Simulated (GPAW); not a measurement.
## CsPbBr3 (Pm-3m): dielectric function

Wanted: the dielectric function of CsPbBr3 (Pm-3m), with cost.

Program: GPAW 26.7.0. Level of theory: LDA and many-body steps on it, plane waves. Results are calculated unless marked as measured.

Most raw output is cut from this account.

### Step 1. The starting structure

Symmetry: Pm-3m, No. 221, cubic system. Conventional cell: a = 5.949 Å, b = 5.949 Å, c = 5.949 Å, α = 90.00°, β = 90.00°, γ = 90.00°. Nearest to Cs lie 12 Br at 4.21 Å. Nearest to Pb lie 6 Br at 2.97 Å. Nearest to Br lie 2 Pb at 2.97 Å and 4 Cs at 4.21 Å. Farther neighbours and most contacts between anions are not listed.

As a file:

```xyz
5
Lattice="5.9486 0.0000 0.0000 0.0000 5.9486 0.0000 0.0000 0.0000 5.9486" Properties=species:S:1:pos:R:3 pbc="T T T"
Cs    0.0000    0.0000    0.0000
Pb    2.9743    2.9743    2.9743
Br    2.9743    2.9743    0.0000
Br    2.9743    0.0000    2.9743
Br    0.0000    2.9743    2.9743
```

The cell and positions are those that the Materials Project relaxed with its own functionals (PBE, PBE+U or r2SCAN), kept fixed. Spin-orbit coupling is left out unless a step names it.

### Step 2. Empty states on the mesh, 4×4×4 mesh, 279 bands

This step: GPAW 26.7.0; DFT, LDA, plane waves, PAW.

The sums over transitions need many empty states on a uniform mesh; this step solves for them.

The input, run.py:

```python
import json
import numpy as np
from gpaw.mpi import world
from gpaw import GPAW

calc = GPAW('gs.gpw').fixed_density(kpts={'size': (4, 4, 4), 'gamma': True},
    nbands=325,
    convergence={'bands': 279},
    txt='nscf.txt')
calc.write('full.gpw', mode='all')
res = {}
kpts = calc.get_ibz_k_points()
res['kpts'] = kpts
res['eigenvalues'] = [calc.get_eigenvalues(kpt=k) for k in range(len(kpts))]
res['n_electrons'] = calc.get_number_of_electrons()

if world.rank == 0:
    with open('result.json', 'w') as f:
        json.dump(res, f, default=lambda x: x.tolist())
```

Launch:

```
> mpirun -n 4 gpaw python run.py
```

The job ended after 90 s (4 MPI ranks of AMD EPYC 9R14 (Zen 4), shared host; peak memory 1.1 GiB; 6 min of CPU time).

Numbers from this step:

```yaml
gap: 1.482 eV
k_of_the_valence_top: 0.5, 0.5, 0.5
k_of_the_conduction_bottom: 0.5, 0.5, 0.5
least_direct_gap: 1.482 eV
k_points_computed: 10
lowest_point_of_the_top_converged_band_above_the_valence_top: 60.6583 eV
```

On this mesh the gap is 1.482 eV.

### Step 3. RPA response

The response function is computed on a frequency grid, with local fields up to the given cutoff.

This step: linear response, RPA, on LDA, plane waves, PAW.

The input, run.py:

```python
import json
import numpy as np
from gpaw.mpi import world
from gpaw.response.df import DielectricFunction

df = DielectricFunction('full.gpw',
    ecut=50,
    nbands=279,
    eta=0.2,
    frequencies={'type': 'nonlinear', 'domega0': 0.05, 'omega2': 10.0},
    intraband=False,
    txt='df.txt')
res = {'optical': {}, 'eels': []}
for d in 'x':
    y0, y = df.get_dielectric_function(direction=d, xc='RPA', filename=None)
    res['optical'][d] = [y0.real, y0.imag, y.real, y.imag]
res['w'] = df.get_frequencies()
for q_c in [[0.25, 0, 0], [0.5, 0, 0], [0.75, 0, 0], [1.25, 0, 0]]:
    res['eels'].append(df.get_eels_spectrum(q_c=q_c, xc='RPA', filename=None))

if world.rank == 0:
    with open('result.json', 'w') as f:
        json.dump(res, f, default=lambda x: x.tolist())
```

Launch:

```
> mpirun -n 4 gpaw python run.py
```

Wall time 49 s (4 MPI ranks); peak memory 3.4 GiB; 3.2 min of CPU time.

Numbers from this step:

- ε at zero frequency: 5.915
- the same without local fields: 6.604

The static value is 5.92.

The ε₂ has structure finer than the step of the table below, so its rows give means over 1 eV, whole bins alone (the curve runs from 0 to 39.8 eV). Peaks (eV: height): xx, no local fields 3.4: 7.68, 5.2: 3.28, 7.0: 3.93, 10.0: 2.79, 13.8: 2.59; xx, local fields 3.4: 7.36, 5.2: 2.85, 7.0: 2.78.

RPA, broadening 0.2 eV. The ε₂ by photon energy; means over each step:

```
photon energy (eV)  xx, no local fields  xx, local fields
                 1                0.852             0.781
                 2                 3.48              3.16
                 3                 6.40              5.97
                 4                 4.07              3.97
                 5                 2.41              2.13
                 6                 2.21              1.70
                 7                 3.37              2.41
                 8                 2.12              1.64
                 9                 2.05              1.34
                10                 2.51              1.68
                11                 1.83              1.27
                12                 1.64              1.05
                13                 2.23              1.09
                14                 2.19              1.16
                15                 1.05              1.04
                16                0.847             0.802
                17                0.660             0.764
                18                0.544             0.583
                19                0.535             0.525
                20                0.558             0.538
                21                0.426             0.542
                22                0.291             0.537
                23                0.226             0.380
                24                0.199             0.363
                25                0.164             0.331
                26                0.142             0.306
                27                0.122             0.282
                28                0.102             0.225
                29               0.0975             0.207
                30               0.0915             0.198
                31               0.0856             0.189
                32               0.0821             0.173
                33               0.0636             0.143
                34               0.0695             0.123
                35               0.0705             0.121
                36               0.0596             0.104
                37               0.0555            0.0892
                38               0.0533            0.0833
                39               0.0548            0.0781
```

The loss function, xx has structure finer than the step of the table below, so its rows give means over 1 eV, whole bins alone (the curve runs from 0 to 39.8 eV). Peaks (eV: height): 4.4: 0.561, 5.8: 0.447, 8.4: 0.570, 11.8: 0.673, 17.4: 1.06, 22.2: 0.988, 24.4: 0.748.

Optical limit, local fields. The loss function, xx by energy loss; means over each step:

energy loss (eV), loss function, xx and a bar:
```
        1       0.02 
        2       0.05 #
        3       0.10 ###
        4       0.30 #########
        5       0.34 ###########
        6       0.37 ############
        7       0.31 ##########
        8       0.52 #################
        9       0.45 ##############
       10       0.46 ###############
       11       0.63 ####################
       12       0.60 ###################
       13       0.58 ###################
       14       0.63 ####################
       15       0.76 ########################
       16       0.86 ############################
       17       0.93 ##############################
       18       0.90 #############################
       19       0.81 ##########################
       20       0.69 ######################
       21       0.76 ########################
       22       0.89 #############################
       23       0.81 ##########################
       24       0.66 #####################
       25       0.65 #####################
       26       0.60 ###################
       27       0.57 ##################
       28       0.46 ###############
       29       0.39 ############
       30       0.37 ############
       31       0.35 ###########
       32       0.32 ##########
       33       0.27 ########
       34       0.21 #######
       35       0.21 ######
       36       0.18 #####
       37       0.15 ####
       38       0.13 ####
       39       0.12 ###
```

The -Im 1/eps(q) has structure finer than the step of the table below, so its rows give means over 2 eV, whole bins alone (the curve runs from 0 to 39.8 eV). Peaks (eV: height): q = 0.264 1/A 8.4: 0.509, 15.4: 0.887, 17.4: 1.01, 22.2: 0.961; q = 0.528 1/A 16.2: 0.854, 18.4: 0.896, 22.0: 0.922; q = 0.792 1/A 18.4: 0.815, 22.0: 0.895; q = 1.320 1/A 24.2: 0.708.

RPA, local fields; q along the first reciprocal vector. Table of -Im 1/eps(q) by energy loss; means over each step:

```
energy loss (eV)  q = 0.264 1/A  q = 0.528 1/A  q = 0.792 1/A  q = 1.320 1/A
               2         0.0119        0.00496        0.00402        0.00193
               4         0.0874         0.0483         0.0389         0.0168
               6          0.272          0.116         0.0923         0.0494
               8          0.436          0.353          0.203         0.0951
              10          0.451          0.365          0.287          0.153
              12          0.546          0.414          0.316          0.144
              14          0.594          0.561          0.404          0.240
              16          0.812          0.771          0.589          0.310
              18          0.884          0.847          0.778          0.342
              20          0.693          0.717          0.704          0.411
              22          0.801          0.808          0.810          0.536
              24          0.657          0.697          0.759          0.675
              26          0.573          0.583          0.600          0.651
              28          0.452          0.442          0.446          0.537
              30          0.359          0.350          0.355          0.444
              32          0.297          0.292          0.296          0.369
              34          0.217          0.219          0.226          0.278
              36          0.178          0.188          0.198          0.251
              38          0.140          0.149          0.165          0.208
```

### Step 4. ALDA response

This step: linear response, ALDA, on LDA, plane waves, PAW.

run.py: that of step 3 with these lines changed.

```diff
@@ -14,7 +14,7 @@
 for d in 'x':
-    y0, y = df.get_dielectric_function(direction=d, xc='RPA', filename=None)
+    y0, y = df.get_dielectric_function(direction=d, xc='ALDA', filename=None)
     res['optical'][d] = [y0.real, y0.imag, y.real, y.imag]
 res['w'] = df.get_frequencies()
-for q_c in [[0.25, 0, 0], [0.5, 0, 0], [0.75, 0, 0], [1.25, 0, 0]]:
-    res['eels'].append(df.get_eels_spectrum(q_c=q_c, xc='RPA', filename=None))
+for q_c in [[0.75, 0, 0]]:
+    res['eels'].append(df.get_eels_spectrum(q_c=q_c, xc='ALDA', filename=None))
```

Launch:

```
> mpirun -n 4 gpaw python run.py
```

It took 32 s on 4 MPI ranks; peak memory 3.6 GiB.

Numbers from this step:

| Property | Result |
| --- | --- |
| ε at zero frequency | 6.218 |
| the same without local fields | 6.604 |

The static value is 6.22.

### Step 5. RPA response, local-field cutoff (4×4×4 mesh, 279 bands, screening to 5 eV, broadening 0.2 eV)

This step: linear response, RPA, on LDA, plane waves, PAW.

run.py: that of step 4 with these lines changed.

```diff
@@ -6,3 +6,3 @@
 df = DielectricFunction('full.gpw',
-    ecut=50,
+    ecut=5,
     nbands=279,
@@ -14,3 +14,3 @@
 for d in 'x':
-    y0, y = df.get_dielectric_function(direction=d, xc='ALDA', filename=None)
+    y0, y = df.get_dielectric_function(direction=d, xc='RPA', filename=None)
     res['optical'][d] = [y0.real, y0.imag, y.real, y.imag]
@@ -18,3 +18,3 @@
 for q_c in [[0.75, 0, 0]]:
-    res['eels'].append(df.get_eels_spectrum(q_c=q_c, xc='ALDA', filename=None))
+    res['eels'].append(df.get_eels_spectrum(q_c=q_c, xc='RPA', filename=None))
```

Launch:

```
> mpirun -n 4 gpaw python run.py
```

Run time: 19 s. Hardware: 4 MPI ranks; peak memory 1.8 GiB; 76 s of CPU time.

This step gave:

```yaml
eps_at_zero_frequency: 6.566
the_same_without_local_fields: 6.604
```

The static value is 6.57.

### Step 6. RPA response, fewer bands (4×4×4 mesh, 24 bands, screening to 50 eV, broadening 0.2 eV)

run.py: that of step 5 with these lines changed.

```diff
@@ -6,4 +6,4 @@
 df = DielectricFunction('full.gpw',
-    ecut=5,
-    nbands=279,
+    ecut=50,
+    nbands=24,
     eta=0.2,
@@ -17,3 +17,3 @@
 res['w'] = df.get_frequencies()
-for q_c in [[0.75, 0, 0]]:
+for q_c in []:
     res['eels'].append(df.get_eels_spectrum(q_c=q_c, xc='RPA', filename=None))
```

Launch:

```
> mpirun -n 4 gpaw python run.py
```

Run time: 5.6 s. Hardware: 4 MPI ranks; peak memory 2.1 GiB.

This step gave:

```yaml
eps_at_zero_frequency: 4.619
the_same_without_local_fields: 4.815
```

### Step 7. RPA response, scissors (4×4×4 mesh, 279 bands, screening to 50 eV, broadening 0.2 eV)

run.py: that of step 6 with these lines changed.

```diff
@@ -7,3 +7,3 @@
     ecut=50,
-    nbands=24,
+    nbands=279,
     eta=0.2,
@@ -11,2 +11,3 @@
     intraband=False,
+    eshift=1.5,
     txt='df.txt')
```

Launch:

```
> mpirun -n 4 gpaw python run.py
```

Elapsed: 15 s, on 4 MPI ranks; peak memory 3.1 GiB.

This step gave:

| Quantity | Value |
| --- | --- |
| ε at zero frequency | 4.490 |
| the same without local fields | 4.983 |

The static value is 4.49.

The ε₂ has structure finer than the step of the table below, so its rows give means over 1 eV, whole bins alone (the curve runs from 0 to 39.8 eV). Peaks (eV: height): xx, no local fields 3.8: 6.09, 4.6: 7.68, 6.8: 3.27, 8.4: 3.93, 11.4: 2.82, 15.2: 2.56; xx, local fields 3.8: 5.62, 4.6: 7.18, 6.8: 2.95, 8.6: 2.78.

RPA, broadening 0.2 eV. The ε₂ by photon energy; means over each step:

```
photon energy (eV)  xx, no local fields  xx, local fields
                 1               0.0740            0.0676
                 2                0.282             0.259
                 3                 1.86              1.70
                 4                 5.17              4.76
                 5                 6.38              6.13
                 6                 2.34              2.21
                 7                 2.53              2.19
                 8                 2.84              1.97
                 9                 2.82              2.16
                10                 1.91              1.40
                11                 2.42              1.56
                12                 2.18              1.54
                13                 1.69              1.13
                14                 1.87              1.10
                15                 2.42              1.15
                16                 1.54              1.11
                17                0.875             0.941
                18                0.800             0.812
                19                0.562             0.664
                20                0.557             0.575
                21                0.530             0.517
                22                0.514             0.574
                23                0.358             0.566
                24                0.250             0.457
                25                0.214             0.361
                26                0.173             0.371
                27                0.158             0.329
                28                0.132             0.308
                29                0.110             0.258
                30                0.100             0.219
                31               0.0937             0.212
                32               0.0873             0.203
                33               0.0863             0.187
                34               0.0732             0.167
                35               0.0642             0.132
                36               0.0714             0.128
                37               0.0666             0.118
                38               0.0576            0.0979
                39               0.0525            0.0880
```

### Step 8. RPA response, no empty band (4×4×4 mesh, 22 bands, screening to 30 eV, broadening 0.2 eV)

run.py: that of step 7 with these lines changed.

```diff
@@ -6,4 +6,4 @@
 df = DielectricFunction('full.gpw',
-    ecut=50,
-    nbands=279,
+    ecut=30,
+    nbands=22,
     eta=0.2,
@@ -11,3 +11,2 @@
     intraband=False,
-    eshift=1.5,
     txt='df.txt')
```

Launch:

```
> mpirun -n 4 gpaw python run.py
```

Wall time 4.7 s (4 MPI ranks); peak memory 1.4 GiB.

This step gave:

```yaml
eps_at_zero_frequency: 1
the_same_without_local_fields: 1
```

The run ended normally, though the input holds a fault or crude settings.

The fault put into this input: no empty band.

### Step 9. The runs together

Times are wall times on 4 MPI ranks of AMD EPYC 9R14 (Zen 4), shared host, good to a factor of about two.

```
                                                                                           run  ε(0)  without local fields   time
                                                                                  RPA response  5.92                  6.60   49 s
                                                                                 ALDA response  6.22                  6.60   32 s
RPA response, local-field cutoff (4×4×4 mesh, 279 bands, screening to 5 eV, broadening 0.2 eV)  6.57                  6.60   19 s
       RPA response, fewer bands (4×4×4 mesh, 24 bands, screening to 50 eV, broadening 0.2 eV)  4.62                  4.81  5.6 s
         RPA response, scissors (4×4×4 mesh, 279 bands, screening to 50 eV, broadening 0.2 eV)  4.49                  4.98   15 s
```

### Step 10. Summary of results

```json
{
  "RPA response": "ε(0) 5.92",
  "ALDA response": "ε(0) 6.22",
  "RPA response, local-field cutoff (4×4×4 mesh, 279 bands, screening to 5 eV, broadening 0.2 eV)": "ε(0) 6.57",
  "RPA response, fewer bands (4×4×4 mesh, 24 bands, screening to 50 eV, broadening 0.2 eV)": "ε(0) 4.62",
  "RPA response, scissors (4×4×4 mesh, 279 bands, screening to 50 eV, broadening 0.2 eV)": "ε(0) 4.49"
}
```

**Reading.** In the optical limit the electronic ε(0) is 5.92, against 6.60 without local fields. ALDA response: ε(0) = 6.22. RPA response, local-field cutoff (4×4×4 mesh, 279 bands, screening to 5 eV, broadening 0.2 eV): ε(0) = 6.57. RPA response, fewer bands (4×4×4 mesh, 24 bands, screening to 50 eV, broadening 0.2 eV): ε(0) = 4.62. RPA response, scissors (4×4×4 mesh, 279 bands, screening to 50 eV, broadening 0.2 eV): ε(0) = 4.49. ε(0) converges slowly with a Γ-centred mesh, and this one is not shown settled. Unless a shift is named, the levels are those of the density functional, and only a kernel with a long-range part can bind an exciton.

[Paths, hosts, dates, memory and timing lines, banners, echoed tables and standing remarks are left out of the program output.]

[Logs are printed without paths, hosts, clocks, repeated set-up lines and the standing remarks that a program may print on its own settings, such as how far it seeks lower states.]

[Runs of the session that timed out or met a known fault of the program may be left out.]

[Hosts, paths, dates, database ids (printed as entryN), source tags and the programs' standing remarks are cut or masked in the printed files.]
